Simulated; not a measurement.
# Phonon transport in TePb (Fm-3m)

Aim: the lattice thermal conductivity of TePb against temperature, and which phonons carry it.

Experimental results on record:
- thermal conductivity 2.4 W/m/K near room temperature (given in “Ultralow thermal conductivity from transverse acoustic phonon suppression in distorted crystalline \alpha-MgAgSb”, 2020, arxiv:2001.07070)
- thermal conductivity 2.4 W/m/K near room temperature (given in “Ultralow thermal conductivity from transverse acoustic phonon suppression in distorted crystalline α-MgAgSb”, 2020, pmc:7029039)

Method: DFT r2SCAN, scalar-relativistic, plane waves, PAW; PAW set soft_1.

## Step 1: Starting point

Symmetry: Fm-3m, No. 225, cubic system. Conventional cell: a = 6.462 Å, b = 6.462 Å, c = 6.462 Å, α = 90.00°, β = 90.00°, γ = 90.00°. Te has 6 Pb at 3.23 Å nearest. Nearest to Pb lie 6 Te at 3.23 Å. Farther neighbours and most contacts between anions are not listed.

Structure file:

```cif
data_structure
_symmetry_space_group_name_H-M 'Fm-3m'
_symmetry_Int_Tables_number 225
_cell_length_a 6.4620
_cell_length_b 6.4620
_cell_length_c 6.4620
_cell_angle_alpha 90.000
_cell_angle_beta 90.000
_cell_angle_gamma 90.000
_cell_volume 269.84
loop_
_atom_site_label
_atom_site_type_symbol
_atom_site_symmetry_multiplicity
_atom_site_Wyckoff_symbol
_atom_site_fract_x
_atom_site_fract_y
_atom_site_fract_z
_atom_site_occupancy
Te1 Te 4 b 0.50000 0.00000 0.00000 1
Pb1 Pb 4 a 0.00000 0.00000 0.00000 1
```

## Step 2: Probe on a coarse mesh

A cheap single point shows whether the cell is a metal or an insulator and how far it is from rest; that sets the k-mesh and the occupations of what follows.

File input.yaml:

```yaml
crystal:
  lattice:
    - [0.0, 3.231, 3.231]
    - [3.231, 0.0, 3.231]
    - [3.231, 3.231, 0.0]
  atoms:
    - { symbol: Te, position: [0.5, 0.5, 0.5] }
    - { symbol: Pb, position: [0.0, 0.0, 0.0] }
kpoints:
  mp_grid: { grid: [6, 6, 6] }
hamiltonian:
  xc: r2scan
  pseudopotentials: { kind: paw, paw: { folder: soft_1 } }
scf:
  occupations: { method: gaussian, width: 0.1 }
  lower_state_search: "off"
output:
  forces: true
  stress: true
  eigenvalues: true
```

Run with:

```console
dft run input.yaml --threads 18 --pin off --max-ram 92160MiB --backend cuda --events-out ev --progress --plain --runs-dir out --max-vram 78GiB
```

Numbers of over 12 decimals in the logs are rounded to 6 here.

Log:

```text
Engine: dft, aarch64-unknown-linux-gnu
Pseudopotentials: kind: paw
Pseudopotential: Te, paw, valence charge 16, recommended cutoff 500 eV (meta_gga), soft_1/Te.paw
Pseudopotential: Pb, paw, valence charge 14, recommended cutoff 500 eV (meta_gga), soft_1/Pb.paw
Functional definition: r2SCAN
  parameter k0 = 0.174
  parameter k1 = 0.065
  parameter a1 = 4.9479
  exchange = r2scan_x(k0 = k0, k1 = k1, a1 = a1)
  correlation = r2scan_c
device memory: the entry about to start is reckoned to put 1.3 GiB on a device that reports 146.3 GiB free (of which the cap on the GPU budget leaves the run 78.0 GiB)
GPU FFT provider: cuFFT
GPU libraries: cuBLAS 13.8.1, cuFFT 12.4.0, cuSOLVER 12.3.2
GPU matrix products: emulated (plane waves: as basis.precision tells), large ones in fixed point in workspaces of 1.00 GiB
Crystal: 2 atoms, lattice volume = 67.459 Å³
Basis set: ecut = 500 eV, 1687 PW (Γ), exchange–correlation on 144×144×144 points (64 copies of the dense FFT grid, shifted against one another)
Bands: 19, of which v1, the nominal top of the filled ones, is band 15 counted from 1 (14 counted from 0)
Symmetry: 48 space group operations
Space group: Fm-3m (ITA 225), of the structure as read, at distance tolerance 4.1e-5 Å
k-points: 16 of 216
Non-local potential: Te, projectors of the file, l = 0: 2, l = 1: 2, l = 2: 2, l = 3: 1
Non-local potential: Pb, projectors of the file, l = 0: 2, l = 1: 2, l = 2: 2, l = 3: 1
PAW form: soft (Blöchl's): semilocal exchange-correlation on the pseudo side does not see the compensation charge
PAW frozen core: Te, regenerated for the run's functional (the file was generated under x = pbe(κ = 0.804, μ = 0.219515), c = pbe(β = 0.066725))
PAW frozen core: Pb, regenerated for the run's functional (the file was generated under x = pbe(κ = 0.804, μ = 0.219515), c = pbe(β = 0.066725))
PAW one-centre angular grid: Te, 590 points (default); XC on 160 Gauss nodes
PAW one-centre angular grid: Pb, 590 points (default); XC on 160 Gauss nodes
Initial density: superposition of atomic densities (chi_scale 0.1, normalization cell, long waves kept (reshape's long-wave potential 0.00 eV rms))
Initial wavefunctions: pseudopotential atomic-orbital guess
GPU buffer pool allocated for 46656 grid points (all kernels)
GPU transforms: local potential and band sums: pruned to the plane-wave sphere, on 36×36×36
Functional: x = r2scan, c = r2scan; τ floored in thin density (d = 2e-4 eV/Å³)
SCF iter   1: F=-18918.309648 eV  HF=-18919.126839 eV  |F-HF|=8.17e-1  |Δ(HF+E_count)|=         —  Δρ=2.52e-2  dr2=1.18e0  dr2_τ=7.18e-3  ethr=3.10e-3  ⟨swp⟩=7.6  Hψ=1884  notcnv=0
preconditioner: auto → none  [insulator: Δε(μ)=1.209 eV  Ē_g=15.030 eV  σ=0.100 eV  W_gap=1.00  n_scr=14 (ndim 8)  ℏωp=20.2 eV  f_vac=0.000  D(μ)=0.00/eV (n_scr^D=0)  ε∞_Penn≈2.8]
SCF iter   2: F=-18918.787955 eV  HF=-18918.819447 eV  |F-HF|=3.15e-2  |Δ(HF+E_count)|=   3.07e-1  Δρ=8.19e-3  dr2=4.92e-2  dr2_τ=5.79e-3  ethr=3.10e-3  ⟨swp⟩=3.3  Hψ=711  notcnv=0
SCF iter   3: F=-18918.814657 eV  HF=-18918.812472 eV  |F-HF|=2.18e-3  |Δ(HF+E_count)|=   6.97e-3  Δρ=4.09e-3  dr2=8.67e-3  dr2_τ=2.04e-4  ethr=1.64e-4  ⟨swp⟩=3.6  Hψ=823  notcnv=0
SCF iter   4: F=-18918.815983 eV  HF=-18918.815822 eV  |F-HF|=1.60e-4  |Δ(HF+E_count)|=   3.35e-3  Δρ=7.92e-4  dr2=2.55e-4  dr2_τ=7.46e-6  ethr=2.89e-5  ⟨swp⟩=3.0  Hψ=646  notcnv=0
SCF iter   5: F=-18918.816042 eV  HF=-18918.816045 eV  |F-HF|=3.65e-6  |Δ(HF+E_count)|=   2.23e-4  Δρ=1.52e-4  dr2=1.21e-5  dr2_τ=2.58e-7  ethr=8.49e-7  ⟨swp⟩=2.0  Hψ=481  notcnv=0
SCF iter   6: F=-18918.816093 eV  HF=-18918.816093 eV  |F-HF|=9.09e-9  |Δ(HF+E_count)|=   4.79e-5  Δρ=2.62e-5  dr2=3.30e-7  dr2_τ=8.71e-9  ethr=4.04e-8  ⟨swp⟩=2.0  Hψ=468  notcnv=0
SCF iter   7: F=-18918.816093 eV  HF=-18918.816093 eV  |F-HF|=5.06e-10  |Δ(HF+E_count)|=   1.03e-7  Δρ=4.55e-6  dr2=9.64e-9  dr2_τ=6.30e-10  ethr=3.33e-10  ⟨swp⟩=8.2  Hψ=1761  notcnv=0
SCF 1 converged in 7 iterations: F = -18918.816093 eV  dr2 = 9.64e-9
  greatest PAW one-centre occupation: 0.997 electrons in one spin orbital (limit 2), on the Te atom at site 0 (counted from 0), in its partial waves of l = 2
SCF converged after 7 iterations
Free energy (F): -18918.816093 eV
Harris-Foulkes:  -18918.816093 eV  (|F-HF|=5.06e-10)
Internal energy: -18918.816093 eV  (E = F + TS)
E sigma→0 (E₀):  -18918.816093 eV
Fermi energy:    9.185556 eV
--- Per-component energies (eV) ---
  E_band       = -334.679702
  E_kinetic    = 463.837611
  E_local      = -2717.955735  (includes V_loc(G=0)·N_el)
  E_nonlocal   = 372.087165
  E_hartree    = 1237.448583
  E_xc         = -307.413888
  E_vxc        = -260.497474  (∫ρ·V_xc dr)
  E_paw        = -15115.150849  (= ΣΔE_a)
  E_vpaw       = -684.312764  (= ΣTr[D̂ρ^β])
  E_aug_tail   = 0.000009  (compensation charges beyond the density's cutoff)
  E_vtau       = 17.266865  (kinetic-family band-sum trace: ∫τ·v_τ [+ j·A + Jᵃ·Aᵃ] dr)
  E_ewald      = -2852.919164
  E_core_change = 1.250175  (= ΣΔE_core)
  E_smearing   = -0.000000  (= −TS)
  E_closure    = -0.000000  (closes the sum)
  Σ components = -18918.816093   (vs F -18918.816093, Δ=0.00e0)
--- Forces (eV/Å), atoms counted from 1 ---
  atom   1  Te    -0.00000000     0.00000000     0.00000000
  atom   2  Pb    -0.00000000     0.00000000     0.00000000
  max |Σ_I F_I| component: 1.75e-24 eV/Å
--- Stress (GPa, compression-positive) ---
        1.570987      -0.000000      -0.000000
       -0.000000       1.570987      -0.000000
       -0.000000      -0.000000       1.570987
  P = ⅓ Tr σ = 1.5710 GPa (15.710 kbar)
--- Band table (eV; the first three rows and the last of 16) ---
  k-point 0: bands = [... 11 lower, 3.0409, 7.1687, 7.1687, 7.1687, 13.0176, 13.0176, 13.0176, 14.8690]
  k-point 1: bands = [... 11 lower, 2.2206, 7.2466, 7.2466, 7.6415, 11.8472, 12.0329, 12.0329, 14.7157]
  k-point 2: bands = [... 11 lower, 0.7001, 7.4714, 7.4714, 8.3044, 10.3948, 10.6854, 10.6854, 15.7042]
  k-point 15: bands = [... 11 lower, 0.5948, 4.3185, 5.1512, 7.3209, 11.7020, 13.3147, 15.0690, 15.0920]
```

It took 1.2 s on 1 × NVIDIA GB200 with 18 threads of Arm Neoverse V2, shared host; peak memory 1.1 GiB; 2.1 s of CPU time.

In the SCF lines HF is the Harris–Foulkes energy and dr2 the Hartree energy of the density residual, in eV; the loop may stop once dr2 is under the threshold and the program's other checks hold. Hψ counts applications of the Hamiltonian.

Numbers from this step:

| Quantity | Value |
| --- | --- |
| pressure | 1.571 GPa |
| gap on the k-mesh | 1.024 eV |
| volume per atom | 33.73 Å³/atom |

The start is under 1.6 GPa at this level and looks like an insulator or semiconductor on this mesh.

## Step 3: Relaxation

Phonons are second derivatives about a minimum, so cell and atoms are relaxed first, inside the symmetry of the start.

input.yaml, the sections that differ from step 2:

```yaml
kpoints:
  mp_grid: { grid: [8, 8, 8] }
scf:
  occupations: { method: gaussian, width: 0.02 }
  lower_state_search: "off"
relax:
  adjacent_minimum: "off"
  f_tol: 0.005
  max_steps: 80
  cell: { stress_tol: 0.05 }
# crystal, hamiltonian, output: as in step 2
```

Log:

```text
[...]
Crystal: 2 atoms, lattice volume = 67.459 Å³
Basis set: ecut = 500 eV, 1687 PW (Γ), exchange–correlation on 144×144×144 points (64 copies of the dense FFT grid, shifted against one another)
Bands: 19, of which v1, the nominal top of the filled ones, is band 15 counted from 1 (14 counted from 0)
Symmetry: 48 space group operations
[...]
k-points: 29 of 512
[...]
SCF iter   1: F=-18918.308377 eV  HF=-18919.126334 eV  |F-HF|=8.18e-1  |Δ(HF+E_count)|=         —  Δρ=2.52e-2  dr2=1.18e0  dr2_τ=7.14e-3  ethr=3.10e-3  ⟨swp⟩=8.1  Hψ=3476  notcnv=0
[...]
SCF iter   2: F=-18918.787484 eV  HF=-18918.819825 eV  |F-HF|=3.23e-2  |Δ(HF+E_count)|=   3.07e-1  Δρ=8.26e-3  dr2=5.03e-2  dr2_τ=5.79e-3  ethr=3.10e-3  ⟨swp⟩=3.1  Hψ=1278  notcnv=0
[...]
SCF iter   7: F=-18918.816027 eV  HF=-18918.816027 eV  |F-HF|=2.44e-9  |Δ(HF+E_count)|=   2.01e-7  Δρ=4.02e-6  dr2=8.00e-9  dr2_τ=4.37e-10  ethr=3.33e-10  ⟨swp⟩=7.3  Hψ=3222  notcnv=0
SCF 1 converged in 7 iterations: F = -18918.816027 eV  dr2 = 8.00e-9
[...]
relax step   1: F+E_penalty+E_count = -18918.81602725 eV  Δ(F+E_penalty+E_count) = +0.000e0 eV  max|allowed force component| = 1.637e-25 eV/Å  Δτ_max = 0.0000 Å  P = +1.553 GPa  Ω = 67.459 Å³  (7 SCF iters, dr2 threshold 1.00e-7 eV, accepted)
[...]
Crystal: 2 atoms, lattice volume = 70.639 Å³
Basis set: ecut = 500 eV, 1807 PW (Γ), exchange–correlation on 144×144×144 points (64 copies of the dense FFT grid, shifted against one another)
[...]
iter 1 solved again at ethr=8.73e-6 eV; its pass at ethr=3.10e-3 eV (dr2=2.62e-3 eV) is discarded
[...]
SCF iter   2: F=-18918.824817 eV  HF=-18918.825745 eV  |F-HF|=9.28e-4  |Δ(HF+E_count)|=   4.86e-2  Δρ=8.50e-4  dr2=1.47e-3  dr2_τ=4.89e-5  ethr=8.64e-6  ⟨swp⟩=3.1  Hψ=1194  notcnv=0
[...]
SCF iter   7: F=-18918.825476 eV  HF=-18918.825477 eV  |F-HF|=5.99e-8  |Δ(HF+E_count)|=   1.01e-7  Δρ=1.08e-5  dr2=1.63e-7  dr2_τ=1.78e-9  ethr=6.67e-10  ⟨swp⟩=6.1  Hψ=2509  notcnv=0
SCF 2 converged in 7 iterations: F = -18918.825476 eV  dr2 = 1.63e-7
relax step   2: F+E_penalty+E_count = -18918.82547645 eV  Δ(F+E_penalty+E_count) = -9.449e-3 eV  max|allowed force component| = 2.240e-25 eV/Å  Δτ_max = 0.0000 Å  P = -0.492 GPa  Ω = 70.639 Å³  energy of the carried Pulay correction = -2.261e-4 eV  (7 SCF iters, dr2 threshold 2.00e-7 eV, accepted)
[...]
Crystal: 2 atoms, lattice volume = 69.847 Å³
[...]
SCF iter   6: F=-18918.826837 eV  HF=-18918.826837 eV  |F-HF|=1.85e-8  |Δ(HF+E_count)|=   3.45e-8  Δρ=5.31e-6  dr2=4.30e-8  dr2_τ=4.51e-10  ethr=6.67e-10  ⟨swp⟩=4.0  Hψ=1667  notcnv=0
SCF 3 converged in 6 iterations: F = -18918.826837 eV  dr2 = 4.30e-8
relax step   3: F+E_penalty+E_count = -18918.82683682 eV  Δ(F+E_penalty+E_count) = -1.360e-3 eV  max|allowed force component| = 5.601e-26 eV/Å  Δτ_max = 0.0000 Å  P = -0.030 GPa  Ω = 69.847 Å³  energy of the carried Pulay correction = -1.707e-4 eV  (6 SCF iters, dr2 threshold 2.00e-7 eV, accepted)
[...]
SCF iter   1: F=-18918.826939 eV  HF=-18918.826914 eV  |F-HF|=2.57e-5  |Δ(HF+E_count)|=         —  Δρ=6.34e-5  dr2=1.40e-7  dr2_τ=3.47e-7  ethr=1.09e-7  ⟨swp⟩=4.0  Hψ=5514  notcnv=0
[...]
SCF iter   2: F=-18918.827027 eV  HF=-18918.827022 eV  |F-HF|=4.91e-6  |Δ(HF+E_count)|=   1.09e-4  Δρ=3.15e-5  dr2=2.34e-8  dr2_τ=1.64e-7  ethr=4.66e-10  ⟨swp⟩=2.1  Hψ=875  notcnv=0
[...]
SCF iter   5: F=-18918.827027 eV  HF=-18918.827027 eV  |F-HF|=7.28e-12  |Δ(HF+E_count)|=   5.99e-9  Δρ=1.59e-7  dr2=5.09e-12  dr2_τ=1.98e-12  ethr=1.00e-12  ⟨swp⟩=7.6  Hψ=3321  notcnv=0
SCF 4 converged in 5 iterations: F = -18918.827027 eV  dr2 = 5.09e-12
relax step   4: F+E_penalty+E_count = -18918.82702740 eV  Δ(F+E_penalty+E_count) = -1.906e-4 eV  max|allowed force component| = 2.146e-28 eV/Å  Δτ_max = 0.0000 Å  P = -0.027 GPa  Ω = 69.847 Å³  stress off target by 2.69e-2 GPa  SCF on the basis re-selected at this cell (its energy is not comparable with the rows above)  (5 SCF iters)
basis re-selected at this cell: Δ(F+E_penalty+E_count) = -1.906e-4 eV, ΔP = +0.003 GPa vs the last step (what re-selecting the basis moved, of the pressure what is left beyond the Pulay correction that the steps carried, after the strain that the cell walked since its last selection, with what the two solves' SCF thresholds leave and, on support functions, any second-order correction that the steps lacked; it is no m [...]
SCF converged after 5 iterations
Free energy (F): -18918.827027 eV
[...]
Internal energy: -18918.827027 eV  (E = F + TS)
E sigma→0 (E₀):  -18918.827027 eV
Fermi energy:    8.654561 eV
[...]
--- Stress (GPa, compression-positive) ---
       -0.026945      -0.000000      -0.000000
       -0.000000      -0.026945       0.000000
       -0.000000       0.000000      -0.026945
  P = ⅓ Tr σ = -0.0269 GPa (-0.269 kbar)
--- Band table (eV; the first three rows and the last of 29) ---
  k-point 0: bands = [... 11 lower, 2.3898, 6.7540, 6.7540, 6.7540, 12.4220, 12.4220, 12.4220, 14.3947]
  k-point 1: bands = [... 11 lower, 1.9520, 6.7955, 6.7955, 7.0062, 11.6833, 11.8287, 11.8287, 14.2257]
  k-point 2: bands = [... 11 lower, 0.9710, 6.9213, 6.9213, 7.4774, 10.5248, 10.7959, 10.7959, 14.5300]
  k-point 28: bands = [... 11 lower, -0.0039, 4.4010, 4.4010, 7.7258, 10.0433, 13.6807, 13.6807, 15.2918]
--- Relaxed structure (3 steps of the walk, 3 accepted, 1 SCFs on fresh bases) ---
  F+E_penalty+E_count = -18918.82702740 eV   max|allowed force component| = 2.146e-28 eV/Å   (the final SCF, on the basis selected at the relaxed cell)
  cell:  # Å, volume = 69.8465 Å³
    - [0, 3.268674, 3.268674]
    - [3.268674, 0, 3.268674]
    - [3.268674, 3.268674, 0]
  atoms:
    - { symbol: Te, position: [0.500000, 0.500000, 0.500000] }
    - { symbol: Pb, position: [0, 0, 0] }
```

Wall time 7.4 s (1 × NVIDIA GB200 with 18 threads); peak memory 1.1 GiB; 10 s of CPU time.

Step by step:

```
step  energy less that of the first step (eV)  largest force component (eV/Å)  pressure (GPa)  volume (Å³)
   1                                   0.0000                          0.0000            1.55        67.46
   2                                  -0.0094                          0.0000           -0.49        70.64
   3                                  -0.0108                          0.0000           -0.03        69.85
  4*                                  -0.0110                          0.0000           -0.03        69.85
```

Relaxation steps marked * repeat the geometry before them on a plane-wave basis chosen anew for their cell, so energy and pressure can jump there.

Forces are held to the 48 operations that the run works with; a distortion that breaks them can't arise in this run.

```
conventional cell, symmetrised  before  after  change
                         a (Å)   6.462  6.537  +1.2 %
                         b (Å)   6.462  6.537  +1.2 %
                         c (Å)   6.462  6.537  +1.2 %
              volume (Å³/atom)   33.73  34.92  +3.5 %
```

Final coordinates:

```xyz
2
Lattice="0.0000 3.2687 3.2687 3.2687 0.0000 3.2687 3.2687 3.2687 0.0000" Properties=species:S:1:pos:R:3 pbc="T T T"
Te    3.2687    3.2687    3.2687
Pb    0.0000    0.0000    0.0000
```

This step gave:

* pressure: -0.02695 GPa
* gap on the k-mesh: 1.099 eV
* volume per atom: 34.92 Å³/atom

The relaxation ends with a pressure of -0.03 GPa.

## Step 4: Relaxing to small residual forces and stress

The thresholds are tightened for a last relaxation ahead of the phonons, and where mesh or smearing change with them the cell follows.

input.yaml, the sections that differ from step 3:

```yaml
crystal:
  lattice:
    - [0.0, 3.2686741509, 3.2686741509]
    - [3.2686741509, 0.0, 3.2686741509]
    - [3.2686741509, 3.2686741509, 0.0]
  atoms:
    - { symbol: Te, position: [0.5, 0.5, 0.5] }
    - { symbol: Pb, position: [0.0, 0.0, 0.0] }
kpoints:
  mp_grid: { grid: [9, 9, 9] }
scf:
  occupations: { method: fixed }
  lower_state_search: "off"
relax:
  adjacent_minimum: "off"
  f_tol: 0.001
  max_steps: 60
  cell: { stress_tol: 0.01 }
# hamiltonian, output: as in step 3
```

Log:

```text
[...]
Crystal: 2 atoms, lattice volume = 69.847 Å³
Basis set: ecut = 500 eV, 1807 PW (Γ), exchange–correlation on 144×144×144 points (64 copies of the dense FFT grid, shifted against one another)
Bands: 19, of which v1, the nominal top of the filled ones, is band 15 counted from 1 (14 counted from 0)
Symmetry: 48 space group operations
[...]
k-point 34: bands = [... 11 lower, -0.0044, 4.4773, 4.5877, 7.6173, 10.1535, 13.4116, 13.7128, 14.9347]
--- Relaxed structure (2 steps of the walk, 2 accepted, 1 SCFs on fresh bases) ---
[...]
cell:  # Å, volume = 69.7739 Å³
    - [0, 3.267540, 3.267540]
    - [3.267540, 0, 3.267540]
    - [3.267540, 3.267540, 0]
  atoms:
    - { symbol: Te, position: [0.5, 0.5, 0.5] }
    - { symbol: Pb, position: [0, 0, 0] }
[key lines of the parts left out:]
SCF converged after 5 iterations
Free energy (F): -18918.827369 eV
Fermi energy:    8.069798 eV
P = ⅓ Tr σ = 0.0096 GPa (0.096 kbar)
```

Wall time 4.2 s (1 × NVIDIA GB200 with 18 threads); peak memory 1.1 GiB; 7.9 s of CPU time.

Little changed from the start: no atom moved by 0.005 Å and no cell edge by 0.1 %.

Numbers from this step:

```
pressure          : 0.009590 GPa
gap on the k-mesh : 1.239 eV
volume per atom   : 34.89 Å³/atom
```

The residual pressure is 0.0096 GPa, small enough for phonons.

## Step 5: A faulty attempt

This input was changed on purpose, to see how the program answers.

File input.yaml:

```yaml
crystal:
  lattice:
    - [0.0, 3.267539931, 3.267539931]
    - [3.267539931, 0.0, 3.267539931]
    - [3.267539931, 3.267539931, 0.0]
  atoms:
    - { symbol: Te, position: [0.5, 0.5, 0.5] }
    - { symbol: Pb, position: [0.0, 0.0, 0.0] }
kpoints:
  mp_grid: { grid: [8, 8, 8] }
hamiltonian:
  xc: r2scan
  pseudopotentials: { kind: paw, paw: { folder: soft_1 } }
scf:
  occupations: { method: fixed }
  lower_state_search: "off"
  max_iter: 80
output:
  eigenvalues: true
phonons:
  supercell: [2, 2, 2]
  dielectric: false
  third_order: { supercell: [2, 2, 2], pair_cutoff: 3.418 }
  lattice_thermal_conductivity:
    qmesh: [9, 10, 11]
    temperatures: [300]
    isotope_mass_variance:
      - { species: Pb, variance: 1.944e-05 }
      - { species: Te, variance: 0.0002839 }
```

Log:

```text
Error: invalid value for `phonons.lattice_thermal_conductivity.qmesh`: [9, 10, 11] is not mapped onto itself by every operation of the crystal's point group, which phonons.lattice_thermal_conductivity requires of this mesh (its Boltzmann solve uses the whole point group); the smallest at or above it that is: [11, 11, 11]
```

The job ended after 0.15 s (18 threads; peak memory 0.07 GiB).

The input was rejected at the start.

The program's message: “Error: invalid value for `phonons.lattice_thermal_conductivity.qmesh`: [9, 10, 11] is not mapped onto itself by every operation of the crystal's point group, which phonons.lattice_thermal_conductivity …”

The fault put into the input: a q mesh that breaks the point group.

(Part 1 of 2 ends here.)

[Logs are printed without paths, hosts, clocks, repeated set-up lines and the standing remarks that a program may print on its own settings, such as how far it seeks lower states.]

[Hosts, paths, dates, database ids (printed as entryN), source tags and the programs' standing remarks are cut or masked in the printed files.]

[A step with changed settings may run another functional than the one named; its input shows which.]

[Pressures of single members of a volume series are the stress at the run's cutoff; with an incomplete basis they can lie off −dE/dV of the same runs, and they are not shown converged.]
